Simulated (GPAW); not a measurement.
## Cost against accuracy in the optics of AgI (Iodargyrite)

Settings are changed, step by step, from a base run on AgI (Iodargyrite). The cell comes from an older database entry, whose edges can differ from later determinations, mostly by under a per cent.

Calculated with GPAW 26.7.0; DFT, LDA, plane-wave PAW (GPAW data sets), scalar-relativistic, RPA, optical limit.

The database entry behind the starting cell is an old determination (1935), so it need not match the best structure at ambient conditions.

## (1) Set-up

It takes space group P6_3mc (No. 186, hexagonal). Conventional cell: a = 4.590 Å, b = 4.590 Å, c = 7.520 Å, α = 90.00°, β = 90.00°, γ = 120.00°. Nearest to I lie 4 Ag at 2.78 to 2.82 Å. Ag has 4 I at 2.78 to 2.82 Å nearest. Farther neighbours and most contacts between anions are not listed.

## (2) Ground state

First the ground state: is it a metal or has it a gap?

This step: DFT, LDA, plane-wave PAW (GPAW data sets), scalar-relativistic, ground state (GPAW 26.7.0).

The input, gs.py:

```python
from ase import Atoms
from ase.dft.bandgap import bandgap
from gpaw import GPAW, PW, FermiDirac

atoms = Atoms(['I', 'I', 'Ag', 'Ag'],
              cell=[[4.590000000017, 0.000000000000, 0.000000000000],
                    [-2.295000000008, 3.975056603385, 0.000000000000],
                    [0.000000000000, 0.000000000000, 7.520000000000]],
              scaled_positions=[[0.333333333333, 0.666666666667, 0.500000000000],
                                [0.666666666667, 0.333333333333, 0.000000000000],
                                [0.333333333333, 0.666666666667, 0.130000000000],
                                [0.666666666667, 0.333333333333, 0.630000000000]],
              pbc=[True, True, True])
atoms.calc = GPAW(mode=PW(400), xc='LDA', kpts={'size': (6, 6, 3), 'gamma': True},
                  occupations=FermiDirac(0.05), maxiter=150, txt='gs.txt')
print('energy (eV)', atoms.get_potential_energy())
print('Fermi level (eV)', atoms.calc.get_fermi_level())
print('valence electrons', atoms.calc.get_number_of_electrons())
print('gap (eV)', bandgap(atoms.calc, output=None)[0])
print('direct gap (eV)', bandgap(atoms.calc, direct=True, output=None)[0])
atoms.calc.write('gs.gpw')
```

On the command line:

```
> OMP_NUM_THREADS=1 python gs.py
```

Numbers of over 12 decimals in the logs are rounded to 6 here.

What it wrote:

```text
__  _  _
 | _ |_)|_||  |
 |__||  | ||/\| - 26.7.0

Versions:
  Python: 3.12.14
  ASE:    3.29.0
  Numpy:  2.5.5
  Scipy:  1.18.1
  Libxc:  7.0.0

Input parameters:
  mode=PW(ecut=400.0),
  kpts=MonkhorstPack(size=(6, 6, 3), gamma=True),
  maxiter=150,
  occupations=Occupations(name='fermi-dirac', width=0.05, fixmagmom=False),
  xc=XC(name='LDA')

Diagonalizing LCAO Hamiltonian
Converting LCAO to pw mode

            Ag
[...]
|         16 |        -0.334 |     2.000 |
|         17 |        -0.334 |     2.000 |
[...]
|         30 |         9.308 |     0.000 |
|         31 |         9.787 |     0.000 |

Gap: 1.088 eV
Transition (v -> c):
  (s=0, k=0, n=23, [0.00, 0.00, 0.00]) -> (s=0, k=0, n=24, [0.00, 0.00, 0.00])
No difference between direct/indirect transitions

--- standard output ---
energy (eV) -12.262320
Fermi level (eV) 3.267520
valence electrons 48.0
gap (eV) 1.088312
direct gap (eV) 1.088312
[key lines of the parts left out:]
Converged in 8 steps
Free energy:     -12.262321
dipole moment: (0.000014, 0.000040, -40.109783)  # |e|*Ang
```

The job ended after 20 s (1 thread of Arm Neoverse V2, shared host; peak memory 0.18 GiB).

This step gave:

| Quantity | Value |
| --- | --- |
| energy | -12.26 eV |
| Fermi energy | 3.268 eV |
| gap on the k-mesh | 1.088 eV |
| direct gap on the mesh | 1.088 eV |
| electrons | 48 |

There is a gap, 1.09 eV on this mesh (points off the mesh can give less), so no carriers' term is needed.

## (3) Bands for the response

At the fixed density, many empty bands are solved on the mesh of the response, since the spectrum sums over them.

This step: DFT, LDA, plane-wave PAW (GPAW data sets), scalar-relativistic, bands at fixed density (GPAW 26.7.0).

The input, nscf.py:

```python
from ase.dft.bandgap import bandgap
from gpaw import GPAW, FermiDirac

calc = GPAW('gs.gpw').fixed_density(kpts={'size': (10, 10, 4), 'gamma': True}, nbands=93, convergence={'bands': 87},
                                    occupations=FermiDirac(0.001), txt='nscf.txt')
print('gap (eV)', bandgap(calc, output=None)[0])
print('direct gap (eV)', bandgap(calc, direct=True, output=None)[0])
print('top band over the Fermi level (eV)', min(calc.get_eigenvalues(kpt=k)[86] for k in range(len(calc.get_ibz_k_points()))) - calc.get_fermi_level())
calc.write('full.gpw', mode='all')
```

On the command line:

```
> OMP_NUM_THREADS=1 python nscf.py
```

What it wrote:

```text
Diagonalizing LCAO Hamiltonian
Converting LCAO to pw mode
convergence criteria:
- Maximum integral of absolute [eigenst]ate change: 4e-08 eV^2 / valence electron
maximum number of iterations: 150

SCF iterations
|iter     |      energy | eigst |  dens |
|iter:   1||             | +3.46 |       |
|iter:   2||             | +2.25 |       |
|iter:   3||             | +1.27 |       |
[...]
|iter:  16||             | -7.07 |       |
|iter:  17||             | -7.28 |       |
|iter:  18||             | -7.42c|       |
SCF steps: 18
  __  _  _
 | _ |_)|_||  |
 |__||  | ||/\| - 26.7.0

Versions:
  Python: 3.12.14
  ASE:    3.29.0
  Numpy:  2.5.5
  Scipy:  1.18.1
  Libxc:  7.0.0

Input parameters:
  mode=PW(ecut=400.0),
  convergence={'bands': 87},
  gpts=array([24, 24, 35]),
  kpts=MonkhorstPack(size=(10, 10, 4), gamma=True),
  maxiter=150,
  nbands=93,
  occupations=Occupations(name='fermi-dirac', width=0.001, fixmagmom=False),
  parallel={},
  xc=XC(name='LDA')

--- standard output ---
gap (eV) 1.088312
direct gap (eV) 1.088312
top band over the Fermi level (eV) 30.343218
```

Elapsed: 5.5 min, on 1 thread; peak memory 0.38 GiB.

## (4) Dielectric function, RPA

Transitions between filled and empty bands, summed over the zone, give the optical response, so mesh, band count and broadening shape it.

The induced potential is part of this response.

This step: DFT, LDA, plane-wave PAW (GPAW data sets), scalar-relativistic, RPA, optical limit (GPAW 26.7.0).

The input, df.py:

```python
from gpaw.response.df import DielectricFunction

df = DielectricFunction('full.gpw', frequencies={'type': 'nonlinear', 'domega0': 0.03, 'omega2': 8},
                        ecut=50,
                        eta=0.15,
                        nbands=87,
                        txt='df.txt')
for direction in ['x', 'z']:
    df.get_dielectric_function(xc='RPA', direction=direction, filename=f'df_{direction}.csv')
```

On the command line:

```
> OMP_NUM_THREADS=1 python df.py
```

What it wrote:

```text
Using integrator: PointIntegrator
NonLinearFrequencyDescriptor(from 0.000 to 87.150 eV, 528 points)
Nonperiodic BCs:  [False False False]
Using integrator: PointIntegrator
NonLinearFrequencyDescriptor(from 0.000 to 87.150 eV, 528 points)
Nonperiodic BCs:  [False False False]

Calculating chi0 body with:
    Ground state adapter containing:
    Number of spins: 1
    Number of kpoints: 400
    Number of irreducible kpoints: 50
    Number of completely occupied states: 24
    Number of partially occupied states: 24

    Linear response parametrization:
    q_c: [0.0, 0.0, 0.0]
[...]
Calculating chi0 optical extensions with:
    Ground state adapter containing:
    Number of spins: 1
    Number of kpoints: 400
    Number of irreducible kpoints: 50
    Number of completely occupied states: 24
    Number of partially occupied states: 24

    Linear response parametrization:
    Number of frequency points: 528
    Planewave cutoff: 50.0
    Number of bands: 87
    Number of planewaves: 111
    Broadening (eta): 0.15
Integrating chi0 head and wings.

Symmetries of q_c:
    Direct symmetries (Uq -> q): 6
    Indirect symmetries (TUq -> q): 6
In total 12 allowed symmetries.

50 groups of equivalent kpoints. 87.5% reduction.

Integral kind: spectral function wings
```

It took 56 s on 1 thread; peak memory 0.56 GiB.

This step gave:

- electronic dielectric constant ε∞, mean over x, y and z (by symmetry where fewer were run): 5.408

The Im ε has structure finer than the step of the table below, so its rows give means over 0.5 eV, whole bins alone (the curve runs from 0 to 19.9 eV). Peaks (eV: height): E ∥ x 2.32: 2.09, 4.38: 4.51, 5.97: 5.42; E ∥ z 1.66: 2.32, 3.98: 5.10, 4.75: 6.19, 6.07: 6.13, 6.99: 5.21.

Sum at mesh points, not converged in k; values under the direct gap are tails of Lorentzian lines. The Im ε by photon energy; means over each step:

```csv
photon energy (eV),E ∥ x,E ∥ z
0.5,0.0988,0.104
1.0,0.624,0.670
1.5,0.885,1.46
2.0,1.23,1.09
2.5,1.64,1.73
3.0,2.24,2.14
3.5,3.38,3.38
4.0,3.94,4.57
4.5,4.16,5.23
5.0,3.81,4.17
5.5,4.32,3.74
6.0,5.15,5.50
6.5,4.50,4.39
7.0,4.70,4.89
7.5,4.34,4.40
8.0,3.67,3.70
8.5,2.74,2.73
9.0,2.62,2.78
9.5,1.99,2.17
10.0,1.74,1.71
10.5,1.54,1.53
11.0,1.34,1.19
11.5,1.16,1.02
12.0,0.940,0.926
12.5,0.833,0.849
13.0,0.840,0.823
13.5,0.708,0.714
14.0,0.698,0.748
14.5,0.692,0.777
15.0,0.709,0.810
15.5,0.684,0.704
16.0,0.686,0.649
16.5,0.691,0.649
17.0,0.651,0.663
17.5,0.575,0.542
18.0,0.514,0.448
18.5,0.467,0.457
19.0,0.452,0.497
19.5,0.433,0.439
```

## (5) ALDA kernel

The adiabatic LDA kernel adds short-range exchange and correlation to the response; in crystals it binds no excitons.

This step: DFT, LDA, plane-wave PAW (GPAW data sets), scalar-relativistic, linear-response TDDFT with the ALDA kernel, optical limit (GPAW 26.7.0).

Changes to df.py since step 4:

```diff
@@ -7,3 +7,3 @@
                         txt='df.txt')
-for direction in ['x', 'z']:
-    df.get_dielectric_function(xc='RPA', direction=direction, filename=f'df_{direction}.csv')
+for direction in ['x']:
+    df.get_dielectric_function(xc='ALDA', direction=direction, filename=f'df_{direction}.csv')
```

On the command line:

```
> OMP_NUM_THREADS=1 python df.py
```

What it wrote:

```text
Using integrator: PointIntegrator
NonLinearFrequencyDescriptor(from 0.000 to 87.150 eV, 528 points)
Nonperiodic BCs:  [False False False]
Using integrator: PointIntegrator
NonLinearFrequencyDescriptor(from 0.000 to 87.150 eV, 528 points)
Nonperiodic BCs:  [False False False]

Calculating chi0 body with:
    Ground state adapter containing:
    Number of spins: 1
    Number of kpoints: 400
    Number of irreducible kpoints: 50
    Number of completely occupied states: 24
    Number of partially occupied states: 24

    Linear response parametrization:
    q_c: [0.0, 0.0, 0.0]
[...]
Calculating chi0 optical extensions with:
    Ground state adapter containing:
    Number of spins: 1
    Number of kpoints: 400
    Number of irreducible kpoints: 50
    Number of completely occupied states: 24
    Number of partially occupied states: 24

    Linear response parametrization:
    Number of frequency points: 528
    Planewave cutoff: 50.0
    Number of bands: 87
    Number of planewaves: 111
    Broadening (eta): 0.15
Integrating chi0 head and wings.

Symmetries of q_c:
    Direct symmetries (Uq -> q): 6
    Indirect symmetries (TUq -> q): 6
In total 12 allowed symmetries.

50 groups of equivalent kpoints. 87.5% reduction.

Integral kind: spectral function wings
```

The job ended after 62 s (1 thread; peak memory 1.3 GiB).

Read-outs, printed or worked out from the files:

| Property | Result |
| --- | --- |
| electronic dielectric constant ε∞ along x | 5.565 |

The Im ε has structure finer than the step of the table below, so its rows give means over 0.5 eV, whole bins alone (the curve runs from 0 to 19.9 eV). Peaks (eV: height): base run 2.32: 2.09, 4.38: 4.51, 5.97: 5.42; ALDA kernel 2.32: 2.26, 4.38: 4.77, 5.97: 5.70, 6.87: 5.58.

The runs together. Table of Im ε by photon energy; means over each step:

```csv
photon energy (eV),base run,ALDA kernel
0.5,0.0988,0.104
1.0,0.624,0.648
1.5,0.885,0.935
2.0,1.23,1.32
2.5,1.64,1.78
3.0,2.24,2.48
3.5,3.38,3.73
4.0,3.94,4.25
4.5,4.16,4.37
5.0,3.81,3.93
5.5,4.32,4.49
6.0,5.15,5.41
6.5,4.50,4.89
7.0,4.70,5.33
7.5,4.34,4.74
8.0,3.67,3.64
8.5,2.74,2.69
9.0,2.62,2.62
9.5,1.99,1.98
10.0,1.74,1.75
10.5,1.54,1.54
11.0,1.34,1.34
11.5,1.16,1.14
12.0,0.940,0.932
12.5,0.833,0.853
13.0,0.840,0.852
13.5,0.708,0.724
14.0,0.698,0.722
14.5,0.692,0.726
15.0,0.709,0.747
15.5,0.684,0.704
16.0,0.686,0.709
16.5,0.691,0.699
17.0,0.651,0.643
17.5,0.575,0.560
18.0,0.514,0.508
18.5,0.467,0.463
19.0,0.452,0.448
19.5,0.433,0.428
```

ε∞ along x goes from 5.32 to 5.57, at about the same cost with the bands' step included (this step alone took 62 s, against 56 s). The two runs hold different numbers of directions, so their times don't compare closely.

## (6) Broadening, 0.02 eV

Only the lines' width or shape changes, not the transitions.

This step: DFT, LDA, plane-wave PAW (GPAW data sets), scalar-relativistic, RPA, optical limit (GPAW 26.7.0).

The input, df.py:

```python
from gpaw.response.df import DielectricFunction

df = DielectricFunction('full.gpw', frequencies={'type': 'nonlinear', 'domega0': 0.03, 'omega2': 8},
                        ecut=50,
                        eta=0.02,
                        nbands=87,
                        txt='df.txt')
for direction in ['x']:
    df.get_dielectric_function(xc='RPA', direction=direction, filename=f'df_{direction}.csv')
```

On the command line:

```
> OMP_NUM_THREADS=1 python df.py
```

What it wrote:

```text
Using integrator: PointIntegrator
NonLinearFrequencyDescriptor(from 0.000 to 87.150 eV, 528 points)
Nonperiodic BCs:  [False False False]
Using integrator: PointIntegrator
NonLinearFrequencyDescriptor(from 0.000 to 87.150 eV, 528 points)
Nonperiodic BCs:  [False False False]

Calculating chi0 body with:
    Ground state adapter containing:
    Number of spins: 1
    Number of kpoints: 400
    Number of irreducible kpoints: 50
    Number of completely occupied states: 24
    Number of partially occupied states: 24

    Linear response parametrization:
    q_c: [0.0, 0.0, 0.0]
[...]
Calculating chi0 optical extensions with:
    Ground state adapter containing:
    Number of spins: 1
    Number of kpoints: 400
    Number of irreducible kpoints: 50
    Number of completely occupied states: 24
    Number of partially occupied states: 24

    Linear response parametrization:
    Number of frequency points: 528
    Planewave cutoff: 50.0
    Number of bands: 87
    Number of planewaves: 111
    Broadening (eta): 0.02
Integrating chi0 head and wings.

Symmetries of q_c:
    Direct symmetries (Uq -> q): 6
    Indirect symmetries (TUq -> q): 6
In total 12 allowed symmetries.

50 groups of equivalent kpoints. 87.5% reduction.

Integral kind: spectral function wings
```

It took 55 s on 1 thread; peak memory 0.56 GiB.

Read-outs, printed or worked out from the files:

| Item | Value |
| --- | --- |
| electronic dielectric constant ε∞ along x | 5.334 |

The sum runs over mesh points 0.21 Å⁻¹ apart with no interpolation, so peaks are partly noise of the mesh and static values carry its error.

The Im ε has structure finer than the step of the table below, so its rows give means over 0.5 eV, whole bins alone (the curve runs from 0 to 19.9 eV). Peaks (eV: height): base run 2.32: 2.09, 4.38: 4.51, 5.97: 5.42; broadening, 0.02 eV 2.28: 6.64, 3.85: 6.04, 4.42: 6.68, 5.03: 6.27, 5.37: 6.41, 6.02: 7.36, 6.87: 6.35.

The runs together. Im ε against photon energy; means over each step:

```csv
photon energy (eV),base run,"broadening, 0.02 eV"
0.5,0.0988,0.0140
1.0,0.624,0.747
1.5,0.885,0.846
2.0,1.23,0.896
2.5,1.64,1.68
3.0,2.24,2.45
3.5,3.38,3.45
4.0,3.94,4.10
4.5,4.16,4.55
5.0,3.81,3.64
5.5,4.32,4.41
6.0,5.15,5.69
6.5,4.50,4.34
7.0,4.70,5.05
7.5,4.34,4.64
8.0,3.67,3.76
8.5,2.74,2.53
9.0,2.62,2.84
9.5,1.99,1.89
10.0,1.74,1.72
10.5,1.54,1.54
11.0,1.34,1.33
11.5,1.16,1.13
12.0,0.940,0.898
12.5,0.833,0.786
13.0,0.840,0.858
13.5,0.708,0.651
14.0,0.698,0.688
14.5,0.692,0.671
15.0,0.709,0.720
15.5,0.684,0.672
16.0,0.686,0.681
16.5,0.691,0.704
17.0,0.651,0.656
17.5,0.575,0.570
18.0,0.514,0.507
18.5,0.467,0.449
19.0,0.452,0.445
19.5,0.433,0.423
```

ε∞ along x hardly moves (5.323 to 5.334), at about the same cost with the bands' step included (this step alone took 55 s, against 56 s). The two runs hold different numbers of directions, so their times don't compare closely.

## (7) A changed input

In this try the input is made faulty on purpose, to show what that does.

Changes to df.py since step 6:

```diff
@@ -4,4 +4,4 @@
                         ecut=50,
-                        eta=0.02,
-                        nbands=87,
+                        eta=0.15,
+                        nbands=25,
                         txt='df.txt')
```

On the command line:

```
> OMP_NUM_THREADS=1 python df.py
```

What it wrote:

```text
Using integrator: PointIntegrator
NonLinearFrequencyDescriptor(from 0.000 to 58.501 eV, 485 points)
Nonperiodic BCs:  [False False False]
Using integrator: PointIntegrator
NonLinearFrequencyDescriptor(from 0.000 to 58.501 eV, 485 points)
Nonperiodic BCs:  [False False False]

Calculating chi0 body with:
    Ground state adapter containing:
    Number of spins: 1
    Number of kpoints: 400
    Number of irreducible kpoints: 50
    Number of completely occupied states: 24
    Number of partially occupied states: 24

    Linear response parametrization:
    q_c: [0.0, 0.0, 0.0]
    Number of frequency points: 485
    Planewave cutoff: 50.0
    Number of bands: 25
    Number of planewaves: 111
    Broadening (eta): 0.15

Integrating chi0 body.

Symmetries of q_c:
    Direct symmetries (Uq -> q): 6
    Indirect symmetries (TUq -> q): 6
In total 12 allowed symmetries.

50 groups of equivalent kpoints. 87.5% reduction.

Integral kind: spectral function

Calculating chi0 optical extensions with:
    Ground state adapter containing:
    Number of spins: 1
    Number of kpoints: 400
    Number of irreducible kpoints: 50
    Number of completely occupied states: 24
    Number of partially occupied states: 24

    Linear response parametrization:
    Number of frequency points: 485
    Planewave cutoff: 50.0
    Number of bands: 25
    Number of planewaves: 111
    Broadening (eta): 0.15
Integrating chi0 head and wings.

Symmetries of q_c:
    Direct symmetries (Uq -> q): 6
    Indirect symmetries (TUq -> q): 6
In total 12 allowed symmetries.

50 groups of equivalent kpoints. 87.5% reduction.

Integral kind: spectral function wings
```

Wall time 8.5 s (1 thread); peak memory 0.54 GiB.

The run finished. A setting was moved off its sound value on purpose, so it serves as a test and not as the result.

The fault put into the input: too few bands in the response.

The base run's input doesn't have this fault.

ε∞ along x goes from 5.32 to 2.75, at about the same cost with the bands' step included (this step alone took 8.5 s, against 56 s).

The Im ε has structure finer than the step of the table below, so its rows give means over 1 eV, whole bins alone (the curve runs from 0 to 19.9 eV). Peaks (eV: height): sound run 2.3: 2.09, 4.4: 4.51, 6.0: 5.42; this run 1.1: 0.897, 2.3: 1.91, 3.8: 2.66, 7.3: 1.22.

The runs together. Im ε against photon energy; means over each step:

```csv
photon energy (eV),sound run,this run
1,0.513,0.470
2,1.37,1.23
3,2.23,1.60
4,4.00,2.31
5,3.91,1.15
6,4.85,0.527
7,4.56,0.980
8,3.64,0.459
9,2.48,0.0479
10,1.74,0.0186
11,1.33,0.0108
12,0.954,0.00719
13,0.813,0.00523
14,0.692,0.00472
15,0.701,0.00905
16,0.688,0.0199
17,0.647,0.00510
18,0.513,0.00189
19,0.451,0.00141
```

(Continued in part 2 of 2.)

[Machine, clock and banner lines and Python warnings are left out of the logs.]

[Logs are printed without paths, hosts, clocks, repeated set-up lines and the standing remarks that a program may print on its own settings, such as how far it seeks lower states.]

[Hosts, paths, dates, database ids (printed as entryN), source tags and the programs' standing remarks are cut or masked in the printed files.]
